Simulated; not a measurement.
# Cu2Se (Fm-3m): a soft mode frozen in, part 2 of 3

Aim: this structure of Cu2Se (Fm-3m) is to be tested for unstable modes, and one is followed downhill.

DFT PBEsol, scalar-relativistic, plane waves, PAW; PAW set soft_1.

So far, highest frequency on the path or at a solved wavevector (cm⁻¹): step 2 (the dispersion) 202. Also lowest frequency on the path (cm⁻¹): step 2 -64.0.

## Step 3: The mode frozen in, largest atomic shift 0 Å

The mode followed lies at q = (0, -0.5, -0.5) with frequency 64.0i cm⁻¹ and is 2-fold degenerate, the softest among the wavevectors solved. At small amplitude the distorted cell has space group no. 59 by a symmetry search on the positions. The undistorted cell that holds it gives the zero of energy on the same k mesh.

System of this step: Cu2Se. It takes space group Fm-3m (No. 225, cubic). Conventional cell: a = 5.718 Å, b = 5.718 Å, c = 5.718 Å, α = 90.00°, β = 90.00°, γ = 90.00°. Nearest to Cu lie 4 Se at 2.48 Å. Se has 8 Cu at 2.48 Å nearest. Farther neighbours and most contacts between anions are not listed.

input.yaml reads:

```yaml
crystal:
  lattice:
    - [0.0, -2.8591522412, -2.8591522412]
    - [0.0, 2.8591522412, -2.8591522412]
    - [5.7183044824, 0.0, 0.0]
  atoms:
    - { symbol: Cu, position: [0.0, 0.5, 0.25] }
    - { symbol: Cu, position: [0.5, 0.0, 0.75] }
    - { symbol: Cu, position: [0.0, 0.5, 0.75] }
    - { symbol: Cu, position: [0.5, 0.0, 0.25] }
    - { symbol: Se, position: [0.5, 0.5, 0.5] }
    - { symbol: Se, position: [0.0, 0.0, 0.0] }
kpoints:
  mp_grid: { grid: [10, 10, 6] }
hamiltonian:
  xc: pbesol
  pseudopotentials: { kind: paw, paw: { folder: soft_1 }, xc_functional: pbe }
scf:
  occupations: { method: methfessel_paxton, width: 0.2 }
output:
  forces: true
  stress: true
  eigenvalues: true
```

The run is started by

```console
> dft run input.yaml --threads 4 --pin off --max-ram 10240MiB --backend cpu --events-out ev --progress --plain --runs-dir out
```

Numbers of over 12 decimals in the logs are rounded to 6 here.

Log:

```text
[...]
Crystal: 6 atoms, lattice volume = 93.491 Å³
Basis set: ecut = 420 eV, 1875 PW (Γ), exchange–correlation on 60×60×80 points (8 copies of the dense FFT grid, shifted against one another)
Bands: 65, of which v1, the nominal top of the filled ones, is band 54 counted from 1 (53 counted from 0)
Symmetry: 32 space group operations
[...]
k-points: 84 of 600
[...]
k-point 0: bands = [... 50 lower, 11.3613, 12.1566, 13.3782, 13.3787, 13.3787, 14.6325, 14.6408, 16.3017, ... 7 higher]
  k-point 1: bands = [... 50 lower, 11.3733, 12.0523, 13.1119, 13.1119, 13.7223, 14.6769, 14.7383, 16.0098, ... 7 higher]
  k-point 2: bands = [... 50 lower, 11.4482, 11.8489, 12.5485, 12.5485, 14.4446, 14.8180, 14.9580, 15.4939, ... 7 higher]
  k-point 83: bands = [... 50 lower, 11.3756, 11.3756, 11.3756, 11.3756, 17.3271, 17.3271, 17.5411, 17.5411, ... 7 higher]
[key lines of the parts left out:]
SCF converged after 10 iterations
Free energy (F): -37203.351093 eV
Fermi energy:    13.370089 eV
P = ⅓ Tr σ = -0.0072 GPa (-0.072 kbar)
```

Elapsed: 9.7 s, on 4 threads of Arm Neoverse V1, shared host; peak memory 0.68 GiB; 38 s of CPU time.

Numbers from this step:

```
pressure                         : -0.007233 GPa
energy from the undistorted cell : 0 meV/atom
```

The run ends at a pressure of -0.01 GPa.

## Step 4: The mode frozen in, largest atomic shift 0.22 Å

The atoms are moved along the unstable eigenvector, the largest shift by 0.22 Å, with the cell fixed.

input.yaml, the sections that differ from step 3:

```yaml
crystal:
  lattice:
    - [0.0, -2.8591522412, -2.8591522412]
    - [0.0, 2.8591522412, -2.8591522412]
    - [5.7183044824, 0.0, 0.0]
  atoms:
    - { symbol: Cu, position: [0.0544089572, 0.5, 0.25] }
    - { symbol: Cu, position: [0.4455910428, 0.0, 0.75] }
    - { symbol: Cu, position: [0.0544089572, 0.5, 0.75] }
    - { symbol: Cu, position: [0.4455910428, 0.0, 0.25] }
    - { symbol: Se, position: [0.5475360646, 0.5, 0.5] }
    - { symbol: Se, position: [-0.0475360646, 0.0, 0.0] }
# kpoints, hamiltonian, scf, output: as in step 3
```

Log:

```text
[...]
Crystal: 6 atoms, lattice volume = 93.491 Å³
Basis set: ecut = 420 eV, 1875 PW (Γ), exchange–correlation on 60×60×80 points (8 copies of the dense FFT grid, shifted against one another)
Bands: 65, of which v1, the nominal top of the filled ones, is band 54 counted from 1 (53 counted from 0)
Symmetry: 8 space group operations
[...]
k-points: 144 of 600
[...]
k-point 0: bands = [... 50 lower, 11.3111, 12.3427, 12.8000, 13.2198, 13.3286, 14.4385, 15.1016, 16.3045, ... 7 higher]
  k-point 1: bands = [... 50 lower, 11.3059, 12.1444, 12.7279, 13.0375, 13.6405, 14.4624, 14.9761, 16.0574, ... 7 higher]
  k-point 2: bands = [... 50 lower, 11.4330, 11.9290, 12.4397, 12.4655, 14.3746, 14.5334, 15.0248, 15.4479, ... 7 higher]
  k-point 143: bands = [... 50 lower, 11.2722, 11.2722, 11.3598, 11.3598, 16.3771, 16.3771, 17.5624, 17.5624, ... 7 higher]
[key lines of the parts left out:]
SCF converged after 11 iterations
Free energy (F): -37203.432208 eV
Fermi energy:    13.256105 eV
P = ⅓ Tr σ = 0.0027 GPa (0.027 kbar)
```

It took 18 s on 4 threads; peak memory 0.86 GiB.

This step gave:

```yaml
pressure: 0.002736 GPa
gap_on_the_k_mesh: 0.07880 eV
energy_from_the_undistorted_cell: -13.54 meV/atom
```

The energy, extrapolated to zero smearing, is -13.54 meV/atom against the undistorted cell.

The run ends at a pressure of 0.00 GPa, with forces up to 0.14 eV/Å.

## Step 5: Energy along the mode, all amplitudes (two of the runs are shown above)

An imaginary frequency means negative curvature, so the energy should fall and then rise again as anharmonic terms take over.

Numbers from this step:

```yaml
depth_at_the_lowest_point_sampled: 13.54 meV/atom
largest_atomic_shift_at_that_point: 0.22 Å
```

The energy from the parent by largest atomic shift:

| largest atomic shift (Å) | energy from the parent (meV/atom) |
| --- | --- |
| 0.000 | 0 |
| 0.040 | -0.756 |
| 0.080 | -2.90 |
| 0.140 | -7.8 |
| 0.220 | -13.5 |
| 0.320 | -8.77 |
| 0.450 | 40.9 |

Displacement at unit largest shift by atom:

| atom | x (Å) | y (Å) | z (Å) | size |
| --- | --- | --- | --- | --- |
| Cu1 | 0.000 | -0.707 | -0.707 | 1.000 |
| Cu2 | 0.000 | 0.707 | 0.707 | 1.000 |
| Cu3 | 0.000 | -0.707 | -0.707 | 1.000 |
| Cu4 | 0.000 | 0.707 | 0.707 | 1.000 |
| Se5 | 0.000 | -0.618 | -0.618 | 0.874 |
| Se6 | 0.000 | 0.618 | 0.618 | 0.874 |

The lowest of the steps tried is at 0.22 Å, 13.5 meV/atom below the parent; the bottom of the well need not coincide with a step.

## Step 6: Relaxation from the frozen mode

Starting from the lowest point found, all atoms and the cell are let go, so that strain and other modes of the same symmetry can join in.

input.yaml: that of step 4 with these lines changed.

```diff
@@ -23 +23,6 @@
   eigenvalues: true
+relax:
+  adjacent_minimum: "off"
+  f_tol: 0.002
+  max_steps: 120
+  cell: { stress_tol: 0.03 }
```

Log:

```text
[...]
Crystal: 6 atoms, lattice volume = 93.491 Å³
Basis set: ecut = 420 eV, 1875 PW (Γ), exchange–correlation on 60×60×80 points (8 copies of the dense FFT grid, shifted against one another)
Bands: 65, of which v1, the nominal top of the filled ones, is band 54 counted from 1 (53 counted from 0)
Symmetry: 8 space group operations
[...]
k-points: 144 of 600
[...]
SCF iter   1: F=—  HF=-37204.088795 eV  |F-HF|=—  |Δ(HF+E_count)|=         —  Δρ=4.62e-2  dr2=2.18e0  ethr=3.10e-3  ⟨swp⟩=5.2  Hψ=28906  notcnv=0  defer=6
[...]
SCF iter  11: F=-37203.432208 eV  HF=-37203.432208 eV  |F-HF|=5.37e-9  |Δ(HF+E_count)|=   1.10e-8  S|Δr|=    0.00e0  Δρ=3.04e-6  dr2=1.62e-8  ethr=9.26e-11  ⟨swp⟩=9.2  Hψ=36630  notcnv=0
SCF 1 converged in 11 iterations: F = -37203.432208 eV  dr2 = 1.62e-8
[...]
relax step   1: F+E_penalty+E_count = -37203.43220781 eV  Δ(F+E_penalty+E_count) = +0.000e0 eV  max|allowed force component| = 1.354e-1 eV/Å  Δτ_max = 0.0000 Å  P = +0.003 GPa  Ω = 93.491 Å³  (11 SCF iters, dr2 threshold 1.00e-7 eV, accepted)
Crystal: 6 atoms, lattice volume = 93.331 Å³
Basis set: ecut = 420 eV, 1835 PW (Γ), exchange–correlation on 60×60×80 points (8 copies of the dense FFT grid, shifted against one another)
[...]
SCF iter   7: F=-37203.469327 eV  HF=-37203.469327 eV  |F-HF|=1.47e-7  |Δ(HF+E_count)|=   6.01e-7  S|Δr|=    0.00e0  Δρ=2.09e-5  dr2=3.90e-7  ethr=5.56e-10  ⟨swp⟩=5.6  Hψ=39729  notcnv=0
SCF 2 converged in 7 iterations: F = -37203.469327 eV  dr2 = 3.90e-7
relax step   2: F+E_penalty+E_count = -37203.46932733 eV  Δ(F+E_penalty+E_count) = -3.712e-2 eV  max|allowed force component| = 1.140e-1 eV/Å  Δτ_max = 0.0158 Å  P = -0.021 GPa  Ω = 93.331 Å³  energy of the carried Pulay correction = +1.165e-4 eV  (7 SCF iters, dr2 threshold 6.00e-7 eV, accepted)
Crystal: 6 atoms, lattice volume = 93.180 Å³
[...]
SCF iter   7: F=-37203.504191 eV  HF=-37203.504191 eV  |F-HF|=2.57e-7  |Δ(HF+E_count)|=   7.23e-7  S|Δr|=    0.00e0  Δρ=2.18e-5  dr2=4.44e-7  ethr=5.56e-10  ⟨swp⟩=7.2  Hψ=46100  notcnv=0
SCF 3 converged in 7 iterations: F = -37203.504191 eV  dr2 = 4.44e-7
relax step   3: F+E_penalty+E_count = -37203.50419082 eV  Δ(F+E_penalty+E_count) = -3.486e-2 eV  max|allowed force component| = 9.683e-2 eV/Å  Δτ_max = 0.0170 Å  P = -0.050 GPa  Ω = 93.180 Å³  energy of the carried Pulay correction = +2.263e-4 eV  (7 SCF iters, dr2 threshold 6.00e-7 eV, accepted)
[... from here on, the SCF cycles and remarks between the steps are left out ...]
relax step   4: F+E_penalty+E_count = -37203.59882129 eV  Δ(F+E_penalty+E_count) = -9.463e-2 eV  max|allowed force component| = 4.447e-2 eV/Å  Δτ_max = 0.0864 Å  P = +0.557 GPa  Ω = 92.060 Å³  energy of the carried Pulay correction = +1.047e-3 eV  (9 SCF iters, dr2 threshold 6.00e-7 eV, accepted)
relax step   5: F+E_penalty+E_count = -37203.54387328 eV  Δ(F+E_penalty+E_count) = +5.495e-2 eV  max|allowed force component| = 7.594e-2 eV/Å  Δτ_max = 0.0468 Å  P = -1.373 GPa  Ω = 93.937 Å³  energy of the carried Pulay correction = -3.226e-4 eV  (8 SCF iters, dr2 threshold 6.00e-7 eV, rejected (line search))
relax step   6: F+E_penalty+E_count = -37203.58743045 eV  Δ(F+E_penalty+E_count) = +1.139e-2 eV  max|allowed force component| = 1.028e-1 eV/Å  Δτ_max = 0.0645 Å  P = -0.604 GPa  Ω = 93.557 Å³  energy of the carried Pulay correction = -4.745e-5 eV  (15 SCF iters, rejected (line search))
relax step   7: F+E_penalty+E_count = -37203.60772415 eV  Δ(F+E_penalty+E_count) = -8.903e-3 eV  max|allowed force component| = 8.553e-3 eV/Å  Δτ_max = 0.0183 Å  P = +0.332 GPa  Ω = 92.288 Å³  energy of the carried Pulay correction = +8.792e-4 eV  (14 SCF iters, accepted)
relax step   8: F+E_penalty+E_count = -37203.60833102 eV  Δ(F+E_penalty+E_count) = -6.069e-4 eV  max|allowed force component| = 2.049e-2 eV/Å  Δτ_max = 0.0069 Å  P = -0.294 GPa  Ω = 92.788 Å³  energy of the carried Pulay correction = +5.129e-4 eV  (6 SCF iters, dr2 threshold 6.00e-7 eV, accepted)
relax step   9: F+E_penalty+E_count = -37203.60877563 eV  Δ(F+E_penalty+E_count) = -4.446e-4 eV  max|allowed force component| = 5.221e-4 eV/Å  Δτ_max = 0.0018 Å  P = -0.005 GPa  Ω = 92.564 Å³  energy of the carried Pulay correction = +6.769e-4 eV  (6 SCF iters, dr2 threshold 2.56e-7 eV, accepted)
relax step  10: F+E_penalty+E_count = -37203.60818367 eV  Δ(F+E_penalty+E_count) = +5.920e-4 eV  max|allowed force component| = 5.216e-4 eV/Å  Δτ_max = 0.0000 Å  P = -0.037 GPa  Ω = 92.564 Å³  stress off target by 5.14e-2 GPa  SCF on the basis re-selected at this cell (its energy is not comparable with the rows above)  (11 SCF iters)
relax step  11: F+E_penalty+E_count = -37203.60821321 eV  Δ(F+E_penalty+E_count) = -2.954e-5 eV  max|allowed force component| = 1.273e-3 eV/Å  Δτ_max = 0.0003 Å  P = -0.003 GPa  Ω = 92.530 Å³  energy of the carried Pulay correction = +2.150e-5 eV  (6 SCF iters, dr2 threshold 6.60e-9 eV, accepted)
[...]
SCF iter   7: F=-37203.608198 eV  HF=-37203.608198 eV  |F-HF|=1.46e-11  |Δ(HF+E_count)|=    0.00e0  S|Δr|=    0.00e0  Δρ=9.92e-8  dr2=5.03e-12  ethr=1.00e-12  ⟨swp⟩=4.0  Hψ=39355  notcnv=0
SCF 12 converged in 7 iterations: F = -37203.608198 eV  dr2 = 5.03e-12
relax step  12: F+E_penalty+E_count = -37203.60819835 eV  Δ(F+E_penalty+E_count) = +1.486e-5 eV  max|allowed force component| = 1.277e-3 eV/Å  Δτ_max = 0.0000 Å  P = -0.002 GPa  Ω = 92.530 Å³  stress off target by 7.10e-3 GPa  SCF on the basis re-selected at this cell (its energy is not comparable with the rows above)  (7 SCF iters)
[...]
SCF converged after 7 iterations
[...]
Free energy (F): -37203.608198 eV
[...]
Internal energy: -37203.609511 eV  (E = F + TS)
E sigma→0 (E₀):  -37203.608526 eV
Entropy (-TS):   0.001313 eV (0.219 meV/atom)
Fermi energy:    13.311179 eV
[...]
--- Forces (eV/Å), atoms counted from 1 ---
  atom   1  Cu    -0.00028247     0.00041683     0.00041683
  atom   2  Cu    -0.00028247    -0.00041683    -0.00041683
  atom   3  Cu     0.00028247     0.00041683     0.00041683
  atom   4  Cu     0.00028247    -0.00041683    -0.00041683
  atom   5  Se     0.00000000    -0.00127715    -0.00127715
  atom   6  Se    -0.00000000     0.00127715     0.00127715
  max |Σ_I F_I| component: 3.47e-18 eV/Å
--- Stress (GPa, compression-positive) ---
       -0.007096      -0.000000      -0.000000
       -0.000000      -0.000198       0.004930
       -0.000000       0.004930      -0.000198
  P = ⅓ Tr σ = -0.0025 GPa (-0.025 kbar)
--- Band table (eV; the first three rows and the last of 144) ---
  k-point 0: bands = [... 50 lower, 11.8400, 11.8445, 12.6361, 13.3685, 13.4097, 13.7500, 15.0547, 16.6643, ... 7 higher]
  k-point 1: bands = [... 50 lower, 11.7008, 11.9903, 12.3694, 13.0925, 13.8499, 13.9634, 14.9465, 15.9970, ... 7 higher]
  k-point 2: bands = [... 50 lower, 11.4836, 12.1475, 12.1733, 12.4917, 13.9429, 14.7108, 15.1525, 15.1622, ... 7 higher]
  k-point 143: bands = [... 50 lower, 11.1363, 11.1363, 11.3384, 11.3384, 16.4349, 16.4349, 18.3671, 18.3671, ... 7 higher]
--- Relaxed structure (10 steps of the walk, 8 accepted, 2 SCFs on fresh bases) ---
  F+E_penalty+E_count = -37203.60819835 eV   max|allowed force component| = 1.277e-3 eV/Å   (the final SCF, on the basis selected at the relaxed cell)
  cell:  # Å, volume = 92.5301 Å³
    - [0, -3.044848, -3.044848]
    - [0, 2.937305, -2.937305]
    - [5.172950, 0, 0]
  atoms:
    - { symbol: Cu, position: [0.087368, 0.500000, 0.244382] }
    - { symbol: Cu, position: [0.412632, 0.0, 0.744382] }
    - { symbol: Cu, position: [0.087368, 0.500000, 0.755618] }
    - { symbol: Cu, position: [0.412632, 0.0, 0.255618] }
    - { symbol: Se, position: [0.571941, 0.500000, 0.500000] }
    - { symbol: Se, position: [-0.071941, 0.0, 0] }
```

The job ended after 3.9 min (4 threads; peak memory 0.92 GiB; 15 min of CPU time).

The steps of the relaxation:

| step | energy less that of the first step (eV) | largest force component (eV/Å) | pressure (GPa) | volume (Å³) |
| --- | --- | --- | --- | --- |
| 1 | 0.0000 | 0.1354 | 0.00 | 93.49 |
| 2 | -0.0371 | 0.1140 | -0.02 | 93.33 |
| 3 | -0.0720 | 0.0968 | -0.05 | 93.18 |
| 4 | -0.1666 | 0.0445 | 0.56 | 92.06 |
| 5 | -0.1117 | 0.0759 | -1.37 | 93.94 |
| 6 | -0.1552 | 0.1028 | -0.60 | 93.56 |
| 7 | -0.1755 | 0.0086 | 0.33 | 92.29 |
| 8 | -0.1761 | 0.0205 | -0.29 | 92.79 |
| 9 | -0.1766 | 0.0005 | -0.01 | 92.56 |
| 10* | -0.1760 | 0.0005 | -0.04 | 92.56 |
| 11 | -0.1760 | 0.0013 | 0.00 | 92.53 |
| 12* | -0.1760 | 0.0013 | 0.00 | 92.53 |

Relaxation steps marked * repeat the geometry before them on a plane-wave basis chosen anew for their cell, so energy and pressure can jump there. Relaxation steps 5, 6 were tried and not accepted.

Forces are held to the 8 operations that the run works with; a distortion that breaks them can't arise in this run.

| cell as run | before | after | change |
| --- | --- | --- | --- |
| a (Å) | 4.043 | 4.306 | +6.5 % |
| b (Å) | 4.043 | 4.154 | +2.7 % |
| c (Å) | 5.718 | 5.173 | -9.5 % |
| volume (Å³/atom) | 15.58 | 15.42 | -1.0 % |

The atoms that moved most (Å, as changes of fractional coordinates times the final cell):

| atom | dx | dy | dz | length |
| --- | --- | --- | --- | --- |
| Cu2 | -0.029 | 0.100 | 0.100 | 0.145 |
| Cu1 | -0.029 | -0.100 | -0.100 | 0.145 |
| Cu3 | 0.029 | -0.100 | -0.100 | 0.145 |
| Cu4 | 0.029 | 0.100 | 0.100 | 0.145 |
| Se5 | 0.000 | -0.074 | -0.074 | 0.105 |
| Se6 | 0.000 | 0.074 | 0.074 | 0.105 |

The relaxed structure:

```cif
data_structure
_symmetry_space_group_name_H-M 'P 1'
_symmetry_Int_Tables_number 1
_cell_length_a 4.3061
_cell_length_b 4.1540
_cell_length_c 5.1730
_cell_angle_alpha 90.000
_cell_angle_beta 90.000
_cell_angle_gamma 90.000
_cell_volume 92.53
loop_
_atom_site_label
_atom_site_type_symbol
_atom_site_fract_x
_atom_site_fract_y
_atom_site_fract_z
_atom_site_occupancy
Cu1 Cu 0.08737 0.50000 0.24438 1
Cu2 Cu 0.41263 0.00000 0.74438 1
Cu3 Cu 0.08737 0.50000 0.75562 1
Cu4 Cu 0.41263 0.00000 0.25562 1
Se5 Se 0.57194 0.50000 0.50000 1
Se6 Se 0.92806 0.00000 0.00000 1
```

Numbers from this step:

```yaml
pressure: -0.002497 GPa
volume_per_atom: 15.42 Å³
gap_on_the_k_mesh: 0 eV
```

The distorted start has space group Pmmn; the relaxation ends in Pmmn.

## Step 7: The new phase in its own primitive cell

The relaxed structure is symmetrised, reduced to its primitive cell and relaxed tightly, as its phonons need.

input.yaml, the sections that differ from step 6:

```yaml
crystal:
  lattice:
    - [4.1539763888, 0.0, 0.0]
    - [0.0, 5.1729501951, 0.0]
    - [0.0, 0.0, 4.306065831]
  atoms:
    - { symbol: Cu, position: [0.5, 0.7556183706, 0.8373677067] }
    - { symbol: Cu, position: [0.0, 0.2556183706, 0.1626322933] }
    - { symbol: Cu, position: [0.5, 0.2443816294, 0.8373677067] }
    - { symbol: Cu, position: [0.0, 0.7443816294, 0.1626322933] }
    - { symbol: Se, position: [0.5, 0.5, 0.3219413199] }
    - { symbol: Se, position: [0.0, 0.0, 0.6780586801] }
kpoints:
  mp_grid: { grid: [8, 8, 8] }
relax:
  adjacent_minimum: "off"
  f_tol: 0.001
  max_steps: 60
  cell: { stress_tol: 0.01 }
# hamiltonian, scf, output: as in step 6
```

Log:

```text
[...]
Crystal: 6 atoms, lattice volume = 92.530 Å³
Basis set: ecut = 420 eV, 1787 PW (Γ), exchange–correlation on 60×72×60 points (8 copies of the dense FFT grid, shifted against one another)
Bands: 65, of which v1, the nominal top of the filled ones, is band 54 counted from 1 (53 counted from 0)
Symmetry: 8 space group operations
[...]
k-points: 125 of 512
[...]
cell:  # Å, volume = 92.5228 Å³
    - [4.154477, 0, 0]
    - [0, 5.171035, 0]
    - [0, 0, 4.306803]
  atoms:
    - { symbol: Cu, position: [0.5, 0.755605, 0.837380] }
    - { symbol: Cu, position: [0, 0.255605, 0.162620] }
    - { symbol: Cu, position: [0.5, 0.244395, 0.837380] }
    - { symbol: Cu, position: [0, 0.744395, 0.162620] }
    - { symbol: Se, position: [0.5, 0.5, 0.322085] }
    - { symbol: Se, position: [0, 0, 0.677915] }
[key lines of the parts left out:]
SCF converged after 6 iterations
Free energy (F): -37203.607229 eV
Fermi energy:    13.328215 eV
P = ⅓ Tr σ = 0.0036 GPa (0.036 kbar)
```

Elapsed: 58 s, on 4 threads; peak memory 0.84 GiB; 3.8 min of CPU time.

Little changed from the start: no atom moved by 0.005 Å and no cell edge by 0.1 %.

Numbers from this step:

| Item | Value |
| --- | --- |
| pressure | 0.003620 GPa |

The largest force component left is 0.19 meV/Å and the pressure is 0.004 GPa, within the tolerances set. The cell now holds 15.42 Å³/atom.

(Part 2 of 3 ends here.)

[Logs are printed without paths, hosts, clocks, repeated set-up lines and the standing remarks that a program may print on its own settings, such as how far it seeks lower states.]

[Hosts, paths, dates, database ids (printed as entryN), source tags and the programs' standing remarks are cut or masked in the printed files.]
